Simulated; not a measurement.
**Effective band structure of ZnPt3**

How much of the parent's band structure survives the superstructure in ZnPt3?

Main program and level: unnamed code; DFT, r2SCAN, plane-wave PAW, default files, scalar-relativistic, in the first sound run; inputs show where later runs differ.

## 1. Starting point

It takes space group Pm-3m (No. 221, cubic). The conventional cell has a = 3.893 Å, b = 3.893 Å, c = 3.893 Å, α = 90.00°, β = 90.00°, γ = 90.00°. Pt has 8 Pt at 2.75 Å and 4 Zn at 2.75 Å nearest. Zn has 12 Pt at 2.75 Å nearest. Farther neighbours are not listed.

## 2. Effective bands

The supercell folds the bands of 4 small cells together. Projecting each state on the small cell's wave vectors undoes that and gives the initial-state part of what angle-resolved photoemission maps, without matrix elements.

Input file input.yaml:

```yaml
crystal:
  lattice:
    - [3.893, 0.0, 0.0]
    - [0.0, 3.893, 0.0]
    - [0.0, 0.0, 3.893]
  atoms:
    - { symbol: Pt, position: [0.5, 0.5, 0.0] }
    - { symbol: Pt, position: [0.5, 0.0, 0.5] }
    - { symbol: Pt, position: [0.0, 0.5, 0.5] }
    - { symbol: Zn, position: [0.0, 0.0, 0.0] }
kpoints:
  mp_grid: { grid: [10, 10, 10] }
  band_path:
    path:
      - [[0.0, 0.0, 0.0], [0.0, 0.5, 0.0], [0.5, 0.5, 0.0], [0.0, 0.0, 0.0], [0.5, 0.5, 0.5], [0.0, 0.5, 0.0]]
      - [[0.5, 0.5, 0.5], [0.5, 0.5, 0.0]]
    npoints: 8
scf:
  occupations: { method: fermi_dirac, width: 0.05 }
  n_extra_bands: 10
hamiltonian:
  xc: r2scan
  pseudopotentials: { kind: paw }
output:
  forces: true
  stress: true
  dos:
    projected: true
    de: 0.05
    e_range: [-30, 12]
    nscf_kmesh: { grid: [12, 12, 12] }
  fatbands: true
  eigenstates:
    kpoints:
      - [0.0, 0.0, 0.0]
      - [0.0, 0.08333333, 0.0]
      - [0.0, 0.16666667, 0.0]
      - [0.0, 0.25, 0.0]
      - [0.0, 0.33333333, 0.0]
      - [0.0, 0.41666667, 0.0]
      # [... 44 more points ...]
      - [0.16666667, 0.0, 0.0]
      - [0.08333333, 0.0, 0.0]
    e_range: [-9.0, 4.0]
    unfold: { supercell_matrix: [[-1, 1, 1], [1, -1, 1], [1, 1, -1]] }
```

On the command line:

```
$ dft run input.yaml --threads 4 --pin off --max-ram 10240MiB --backend cpu --events-out ev --progress --plain --runs-dir out
```

Numbers of over 12 decimals in the logs are rounded to 6 here.

The log of the run:

```text
scf.n_extra_bands = 10 over 33 filled bands (N_el = 66.0): the run solves 43 bands
Engine: dft, x86_64-unknown-linux-gnu
Pseudopotentials: kind: paw
Pseudopotential: Pt, paw, valence charge 18, recommended cutoff 500 eV (meta_gga), Pt.paw
Pseudopotential: Zn, paw, valence charge 12, recommended cutoff 500 eV (meta_gga), Zn.paw
Functional definition: r2SCAN
  parameter k0 = 0.174
  parameter k1 = 0.065
  parameter a1 = 4.9479
  exchange = r2scan_x(k0 = k0, k1 = k1, a1 = a1)
  correlation = r2scan_c
Crystal: 4 atoms, lattice volume = 59.000 Å³
Basis set: ecut = 500 eV, 1503 PW (Γ), exchange–correlation on 120×120×120 points (64 copies of the dense FFT grid, shifted against one another)
Bands: 43, of which v1, the nominal top of the filled ones, is band 33 counted from 1 (32 counted from 0)
Symmetry: 48 space group operations
Space group: Pm-3m (ITA 221), of the structure as read, at distance tolerance 3.9e-5 Å
k-points: 56 of 1000
Non-local potential: Pt, projectors of the file, l = 0: 3, l = 1: 2, l = 2: 2, l = 3: 1
Non-local potential: Zn, projectors of the file, l = 0: 2, l = 1: 2, l = 2: 3, l = 3: 1
PAW form: soft (Blöchl's): semilocal exchange-correlation on the pseudo side does not see the compensation charge
PAW frozen core: Pt, regenerated for the run's functional (the file was generated under x = pbe(κ = 0.804, μ = 0.219515), c = pbe(β = 0.066725))
PAW frozen core: Zn, regenerated for the run's functional (the file was generated under x = pbe(κ = 0.804, μ = 0.219515), c = pbe(β = 0.066725))
PAW one-centre angular grid: Pt, 590 points (default); XC on 160 Gauss nodes
PAW one-centre angular grid: Zn, 590 points (default); XC on 261 of its mesh's 2673 points in the sphere
Initial density: superposition of atomic densities (neutral atoms: chi_scale 0, normalization atom), corrected by the library's trained network
Initial wavefunctions: pseudopotential atomic-orbital guess
Functional: x = r2scan, c = r2scan; τ floored in thin density (d = 2e-4 eV/Å³)
SCF iter   1: F=—  HF=-40937.495859 eV  |F-HF|=—  |Δ(HF+E_count)|=         —  Δρ=1.58e-2  dr2=1.02e-1  dr2_τ=5.01e-2  ethr=1.77e-3  ⟨swp⟩=6.0  Hψ=9456  notcnv=0  defer=7
preconditioner: auto → Kerker (q_TF=auto, 2.780 Å⁻¹)  [metal: Δε(μ)=0.012 eV  Ē_g=12.463 eV  σ=0.050 eV  W_gap=0.06  n_scr=18 (ndim 8)  ℏωp=31.3 eV  f_vac=0.000  D(μ)=3.81/eV (n_scr^D=32)]
SCF iter   2: F=—  HF=-40937.505451 eV  |F-HF|=—  |Δ(HF+E_count)|=   9.59e-3  Δρ=5.56e-3  dr2=1.53e-2  dr2_τ=2.00e-3  ethr=1.54e-4  ⟨swp⟩=2.0  Hψ=4377  notcnv=0  defer=193
SCF iter   3: F=—  HF=-40937.505856 eV  |F-HF|=—  |Δ(HF+E_count)|=   4.04e-4  Δρ=3.76e-3  dr2=4.09e-3  dr2_τ=2.38e-4  ethr=2.31e-5  ⟨swp⟩=2.0  Hψ=3736  notcnv=0  defer=193
SCF iter   4: F=—  HF=-40937.505494 eV  |F-HF|=—  |Δ(HF+E_count)|=   3.62e-4  Δρ=1.09e-3  dr2=4.57e-4  dr2_τ=2.56e-5  ethr=6.20e-6  ⟨swp⟩=2.0  Hψ=3231  notcnv=0  defer=193
SCF iter   5: F=—  HF=-40937.505670 eV  |F-HF|=—  |Δ(HF+E_count)|=   1.76e-4  Δρ=3.39e-4  dr2=6.92e-5  dr2_τ=2.52e-6  ethr=6.93e-7  ⟨swp⟩=2.4  Hψ=4103  notcnv=0  defer=193
SCF iter   6: F=—  HF=-40937.505703 eV  |F-HF|=—  |Δ(HF+E_count)|=   3.30e-5  Δρ=1.01e-4  dr2=8.71e-6  dr2_τ=4.44e-7  ethr=1.05e-7  ⟨swp⟩=2.0  Hψ=3440  notcnv=0  defer=193
SCF iter   7: F=—  HF=-40937.505705 eV  |F-HF|=—  |Δ(HF+E_count)|=   2.31e-6  Δρ=4.24e-5  dr2=7.32e-7  dr2_τ=6.45e-8  ethr=1.32e-8  ⟨swp⟩=2.0  Hψ=3376  notcnv=0  defer=193
SCF iter   8: F=-40937.505705 eV  HF=-40937.505705 eV  |F-HF|=1.19e-8  |Δ(HF+E_count)|=   1.30e-7  Δρ=9.87e-6  dr2=5.13e-8  dr2_τ=5.74e-9  ethr=1.52e-10  ⟨swp⟩=8.2  Hψ=11503  notcnv=0
SCF 1 converged in 8 iterations: F = -40937.505705 eV  dr2 = 5.13e-8
  greatest PAW one-centre occupation: 1.000 electrons in one spin orbital (limit 2), on the Pt atom at site 2 (counted from 0), in its partial waves of l = 0
NSCF: frozen V_eff on 50 k-points
NSCF: frozen V_eff on 84 k-points
[...]
SCF converged after 8 iterations
Free energy (F): -40937.505705 eV
Harris-Foulkes:  -40937.505705 eV  (|F-HF|=1.19e-8)
Internal energy: -40937.475629 eV  (E = F + TS)
E sigma→0 (E₀):  -40937.490667 eV
Entropy (-TS):   -0.030076 eV (-7.519 meV/atom)
Fermi energy:    20.367562 eV
--- Per-component energies (eV) ---
  E_band       = -418.435222
  E_kinetic    = 2047.016773
  E_local      = -6004.687296  (includes V_loc(G=0)·N_el)
  E_nonlocal   = 1222.993624
  E_hartree    = 2310.812637
  E_xc         = -876.183523
  E_vxc        = -1069.304168  (∫ρ·V_xc dr)
  E_paw        = -30289.924110  (= ΣΔE_a)
  E_vpaw       = -1304.122782  (= ΣTr[D̂ρ^β])
  E_aug_tail   = 0.000430  (compensation charges beyond the density's cutoff)
  E_vtau       = 68.050985  (kinetic-family band-sum trace: ∫τ·v_τ [+ j·A + Jᵃ·Aᵃ] dr)
  E_ewald      = -9346.627063
  E_core_change = -0.877102  (= ΣΔE_core)
  E_smearing   = -0.030076  (= −TS)
  E_closure    = 0.000000  (closes the sum)
  Σ components = -40937.505705   (vs F -40937.505705, Δ=0.00e0)
--- Forces (eV/Å), atoms counted from 1 ---
  atom   1  Pt     0.00000000     0.00000000     0.00000000
  atom   2  Pt     0.00000000    -0.00000000    -0.00000000
  atom   3  Pt     0.00000000    -0.00000000    -0.00000000
  atom   4  Zn    -0.00000000     0.00000000    -0.00000000
  max |Σ_I F_I| component: 8.60e-29 eV/Å
--- Stress (GPa, compression-positive) ---
        0.486832       0.000000       0.000000
        0.000000       0.486832       0.000000
        0.000000       0.000000       0.486832
  P = ⅓ Tr σ = 0.4868 GPa (4.868 kbar)
--- Band table (eV; the first three rows and the last of 56) ---
  k-point 0: bands = [... 29 lower, 20.6105, 21.1618, 21.1618, 21.1618, 21.6647, 21.6647, 21.6647, 27.7565, ... 6 higher]
  k-point 1: bands = [... 29 lower, 20.4768, 20.4768, 20.4885, 21.0649, 21.1622, 22.4962, 22.4962, 27.7137, ... 6 higher]
  k-point 2: bands = [... 29 lower, 19.7028, 19.7028, 19.8484, 20.1485, 21.1631, 23.6756, 23.6756, 27.0828, ... 6 higher]
  k-point 55: bands = [... 29 lower, 19.3080, 19.3080, 19.3080, 20.2447, 20.6638, 20.6638, 20.6638, 25.0968, ... 6 higher]
```

Elapsed: 13 s, on 4 threads of Intel Xeon Platinum 8488C (Sapphire Rapids), shared host; peak memory 0.7 GiB; 29 s of CPU time.

Reading the cycles: dr2 is the Hartree energy of the density residual (eV), the measure of convergence; HF is the Harris–Foulkes estimate of the energy, which meets the free energy F at convergence.

Numbers from this step:

- free energy: -40937.5057 eV
- energy at zero smearing: -40937.4907 eV
- smearing term TS: 0.03008 eV
- Fermi energy: 20.37 eV
- symmetry operations: 48
- pressure: 0.4868 GPa
- zero of energy: Fermi level
- share of occupied states in no projected shell: 0.0174 of the occupied states in the window
- DOS at the Fermi level: 3.855 states/eV/cell

A(k,E), total over k along the path and E. Zero: Fermi level.

Values in eV⁻¹, 12 rows by 16 columns, each cell a mean:
```
0.02 0.00 0.03 0.04 0.21 0.30 0.03 0.02 0.01 0.01 0.02 0.01 0.12 0.10 0.02 0.23
0.02 0.01 0.01 0.30 0.03 0.12 0.32 0.01 0.02 0.03 0.04 0.02 0.23 0.01 0.01 0.26
0.03 0.01 0.02 0.86 0.08 0.02 0.03 0.03 0.06 0.06 0.07 0.12 0.29 0.07 0.39 0.79
0.07 0.04 0.33 0.93 0.58 0.15 0.26 0.16 0.05 0.04 0.03 0.38 0.52 0.34 0.09 0.56
0.94 0.51 1.09 0.39 0.54 0.51 0.36 0.55 0.97 1.02 0.48 1.13 0.34 0.15 0.25 0.41
1.14 1.04 1.08 0.47 0.53 0.88 0.74 1.04 1.00 0.97 1.41 0.96 0.60 0.73 0.67 0.52
0.21 1.09 0.28 0.04 0.27 0.25 0.77 0.46 0.30 0.29 0.24 0.28 0.68 0.34 0.61 0.11
0.15 0.29 0.19 0.07 0.30 0.58 0.66 0.68 0.11 0.12 0.76 0.61 0.76 0.80 0.29 0.12
1.44 0.66 0.67 0.83 0.89 0.91 0.63 0.84 1.47 1.45 0.79 0.22 0.28 0.75 0.83 0.83
0.15 0.27 0.32 0.10 0.22 0.42 0.58 0.10 0.14 0.14 0.17 0.58 0.54 0.54 0.48 0.10
0.54 0.87 1.42 1.25 1.29 1.13 1.28 0.98 0.56 0.58 0.85 0.77 1.04 1.03 1.12 1.30
0.13 0.46 0.14 0.36 0.11 0.06 0.06 0.46 0.12 0.11 0.56 0.62 0.29 0.06 0.08 0.29
```
Columns: k along the path (Å⁻¹) from 0 to 7.24 (not evenly spaced); rows upwards: E (eV) from -8.70 to 3.70.

The electronic bands at the labelled points (eV, zero at the Fermi level; # counts the bands kept):

```
    point    #18    #19    #20    #21    #22   #23   #24   #25
        Γ   0.24   0.79   0.79   0.79   1.30  1.30  1.30  7.39
  halfway  -1.02  -1.02  -0.93  -0.43   0.80  3.95  3.95  6.37
        X  -2.04  -2.04  -1.86  -0.74   0.80  5.53  7.35  7.35
  halfway  -1.87  -1.63  -0.96  -0.77  -0.42  3.46  3.60  7.70
        M  -2.51  -1.61  -1.48  -1.47   0.12  2.10  2.10  8.64
  halfway  -1.54  -1.22  -0.96  -0.11   0.43  2.18  5.54  5.60
        Γ   0.24   0.79   0.79   0.79   1.30  1.30  1.30  7.39
  halfway  -1.69  -1.65  -1.65   0.43   1.31  2.71  2.71  6.88
        R  -1.06  -1.06  -1.06  -0.12   0.30  0.30  0.30  4.73
  halfway  -1.60  -1.29  -1.27  -0.79   0.01  3.53  3.63  4.64
        X  -2.04  -2.04  -1.86  -0.74   0.80  5.53  7.35  7.35
jump to R  -1.06  -1.06  -1.06  -0.12   0.30  0.30  0.30  4.73
  halfway  -1.68  -1.45  -0.90  -0.44  -0.11  1.60  1.60  6.15
        M  -2.51  -1.61  -1.48  -1.47   0.12  2.10  2.10  8.64
```

Of the projections kept (Pt s, Pt d, Zn s, Zn d, not projected), the largest for each band there; the rest of the weight can lie on other orbitals:

```
point                 #18                 #19                 #20                 #21                 #22                 #23                 #24                 #25
    Γ           Pt d 1.00           Pt d 1.00           Pt d 1.00           Pt d 1.00  not projected 1.00  not projected 1.00  not projected 1.00           Zn s 0.74
    X           Pt d 0.99           Pt d 0.99           Pt d 0.95           Pt d 1.00           Pt d 1.00           Zn s 0.52  not projected 0.98  not projected 0.98
    M           Pt d 1.00           Pt d 1.00           Pt d 1.00           Pt s 0.52           Pt d 0.45           Pt d 0.53           Pt d 0.53  not projected 0.89
    Γ           Pt d 1.00           Pt d 1.00           Pt d 1.00           Pt d 1.00  not projected 1.00  not projected 1.00  not projected 1.00           Zn s 0.74
    R  not projected 1.00  not projected 1.00  not projected 1.00  not projected 1.00           Pt d 1.00           Pt d 1.00           Pt d 1.00           Zn s 0.81
    X           Pt d 0.99           Pt d 0.99           Pt d 0.95           Pt d 1.00           Pt d 1.00           Zn s 0.52  not projected 0.98  not projected 0.98
```

Peaks of A(k,E) at the labelled points: for each region the eleven nearest the zero at most, each over 6 % of that point's highest, and the highest may be left out; weight and spread sum the levels within three half widths or 0.3 eV, so near peaks share levels. Peaks of the spectral function, the first 40 of 57 rows:

```
point  weight on  E (eV)  A (1/eV)  weight near the peak  rms spread of levels (eV)
    Γ      total   -7.74     1.142                 0.672                      0.105
    Γ      total   -7.52     1.862                 0.674                      0.106
    Γ      total   -5.44     5.205                 1.309                          0
    Γ      total   -4.78      2.55                 0.629                          0
    Γ      total   -1.98     5.356                 1.342                          0
    Γ      total   -0.86     4.288                 1.083                          0
    X      total   -7.74     2.807                 1.443                      0.109
    X      total   -7.52     3.943                 1.775                      0.138
    X      total   -5.44     2.262                 0.564                          0
    X      total   -4.78     1.835                 0.457                          0
    X      total   -1.98     2.212                 0.553                          0
    X      total   -0.86     1.236                 0.306                          0
    X      total    0.24     1.439                 0.333                          0
    X      total     0.8      4.09                     1                          0
    X      total     1.3     4.005                  0.98                          0
    U      total   -6.38     1.441                 0.348                          0
    U      total   -5.46     0.432                 0.064                          0
    U      total    -5.1     2.802                 0.708                      0.012
    U      total   -4.64     1.438                 0.367                       0.03
    U      total   -3.74     1.969                 0.488                          0
    U      total   -2.72     0.275                 0.057                          0
    U      total   -1.78     1.703                 0.851                      0.135
    U      total   -1.54     1.467                 0.576                      0.108
    U      total   -0.96     1.657                 0.413                      0.045
    U      total   -0.12     1.769                 0.443                          0
    U      total    0.42     0.233                 0.046                          0
    K      total   -6.38     1.441                 0.348                          0
    K      total   -5.46     0.432                 0.064                          0
    K      total    -5.1     2.802                 0.708                      0.012
    K      total   -4.64     1.438                 0.367                       0.03
    K      total   -3.74     1.969                 0.488                          0
    K      total   -2.72     0.275                 0.057                          0
    K      total   -1.78     1.703                 0.851                      0.135
    K      total   -1.54     1.467                 0.576                      0.108
    K      total   -0.96     1.657                 0.413                      0.045
    K      total   -0.12     1.769                 0.443                          0
    K      total    0.42     0.233                 0.046                          0
    L      total   -7.84     3.109                     1                      0.102
    L      total   -7.62     1.353                     1                      0.102
    L      total   -6.98     2.034                   0.5                          0
```

The DOS has structure finer than the step of the table below, so its rows give means over 1 eV, whole bins alone (the curve runs from -11.9 to 11.0 eV). Peaks (eV: height): total -7.1: 20.1, -6.3: 4.78, -5.0: 9.01, -1.8: 8.44; Pt 5d -5.0: 7.95, -1.8: 7.91, -1.5: 7.63, -1.2: 6.31; Zn 3d -7.1: 18.1; Pt 6s -7.4: 1.18, -6.3: 0.637, -1.2: 0.666, 2.3: 0.608; Zn 4s -6.7: 0.363, -6.3: 0.628, 0.0: 0.487, 5.0: 0.495.

* holds the states left over by the projection beside any projected weight of its own, shared among the starred shells. Table of DOS by E, zero at the Fermi level; means over each step; values in states/eV/cell:

```
E (eV)   total   Pt 5d    Zn 3d   Pt 6s   Zn 4s   Pt 6p*   Zn 4p*
   -11  1.4e-4       0        0  1.1e-4  2.7e-5        0        0
   -10   0.161  8.5e-4   2.0e-4   0.128  0.0313  0.00103   8.9e-5
    -9   0.395  0.0140  0.00701   0.294  0.0755  0.00432   2.2e-4
    -8    2.30   0.371     1.15   0.634   0.136   0.0117   8.5e-4
    -7    9.55    1.39     7.51   0.390   0.225   0.0272  0.00483
    -6    3.12    1.93    0.493   0.457   0.201   0.0290  0.00591
    -5    5.72    4.86    0.461   0.290  0.0334   0.0614   0.0161
    -4    5.51    4.95    0.132   0.243  0.0350    0.118   0.0350
    -3    3.59    3.18   0.0574   0.182  0.0235    0.109   0.0338
    -2    6.03    5.65    0.105   0.167  0.0141   0.0719   0.0223
    -1    4.23    3.71   0.0445   0.269  0.0520    0.114   0.0367
     0    2.85    2.20   0.0164   0.198   0.242    0.147   0.0482
     1   0.672   0.389  0.00315  0.0616  0.0813    0.103   0.0341
     2   0.998   0.383  0.00109   0.286  0.0204    0.230   0.0767
     3    1.27   0.317  0.00233   0.372  0.0925    0.365    0.121
     4   0.933   0.129  0.00172   0.260   0.112    0.322    0.107
     5    1.12   0.118  0.00207   0.385   0.234    0.288   0.0959
     6    1.35   0.101  0.00221   0.392   0.133    0.545    0.182
     7    1.19  0.0573  0.00127   0.245   0.110    0.579    0.193
     8    1.19  0.0399   8.9e-4   0.207  0.0464    0.674    0.224
     9    1.17  0.0305   7.6e-4   0.181  0.0194    0.705    0.235
    10    1.58  0.0257   5.7e-4   0.127  0.0161     1.06    0.353
```

This run's widths, added to any smearing of the DOS itself: Gaussian 0.6 eV, Lorentzian 0.05 eV plus 0.08 an eV of depth. Table of intensity by binding energy, zero at the Fermi level; values in % of the maximum within 13 eV:

```
binding energy (eV)  21.2 eV  40.8 eV  900 eV  1486.7 eV  5414.7 eV
               -1.0     1.53     1.56    1.33       1.64       1.55
               -0.5     3.82     3.84    3.06       3.98       3.93
                0.0     22.8     22.8    17.3       23.4       23.8
                0.5     39.1     39.0    29.1       39.6       40.1
                1.0     64.2     64.1    47.4       64.5       65.0
                1.5     95.9     95.9    70.6       96.0       96.2
                2.0     92.1     92.1    68.1       92.2       92.0
                2.5     65.1     65.1    48.5       65.4       65.3
                3.0     57.4     57.5    43.1       57.9       57.8
                3.5     73.3     73.4    55.1       73.9       73.6
                4.0     77.5     77.8    59.1       78.6       77.9
                4.5     72.2     72.8    57.2       74.2       72.5
                5.0     73.2     74.3    60.8       76.7       73.7
                5.5     58.0     59.5    52.2       63.0       59.0
                6.0     35.6     37.8    40.3       43.0       37.0
                6.5     29.8     35.0    53.1       45.5       30.9
                7.0     31.3     42.8    91.8       64.9       30.6
                7.5     26.8     37.8    85.4       59.0       26.6
                8.0     12.9     17.3    36.8       26.7       14.2
                8.5     5.57     7.10    14.1       10.9       7.06
                9.0     3.06     3.75    7.15       5.83       4.30
                9.5     1.98     2.37    4.38       3.69       2.92
               10.0     1.41     1.67    2.95       2.53       2.02
               10.5     1.06     1.25    2.10       1.80       1.38
               11.0    0.837    0.982    1.57       1.35      0.987
               11.5        -    0.798    1.24       1.07      0.769
```

(Continued in part 2 of 3.)

[Logs are printed without paths, hosts, clocks, repeated set-up lines and the standing remarks that a program may print on its own settings, such as how far it seeks lower states.]

[Hosts, paths, dates, database ids (printed as entryN), source tags and the programs' standing remarks are cut or masked in the printed files.]

[Maps of the electrostatic potential energy from the program leave out the sawtooth potential of an applied field or a dipole correction, so their vacuum need not be flat; work functions include it.]
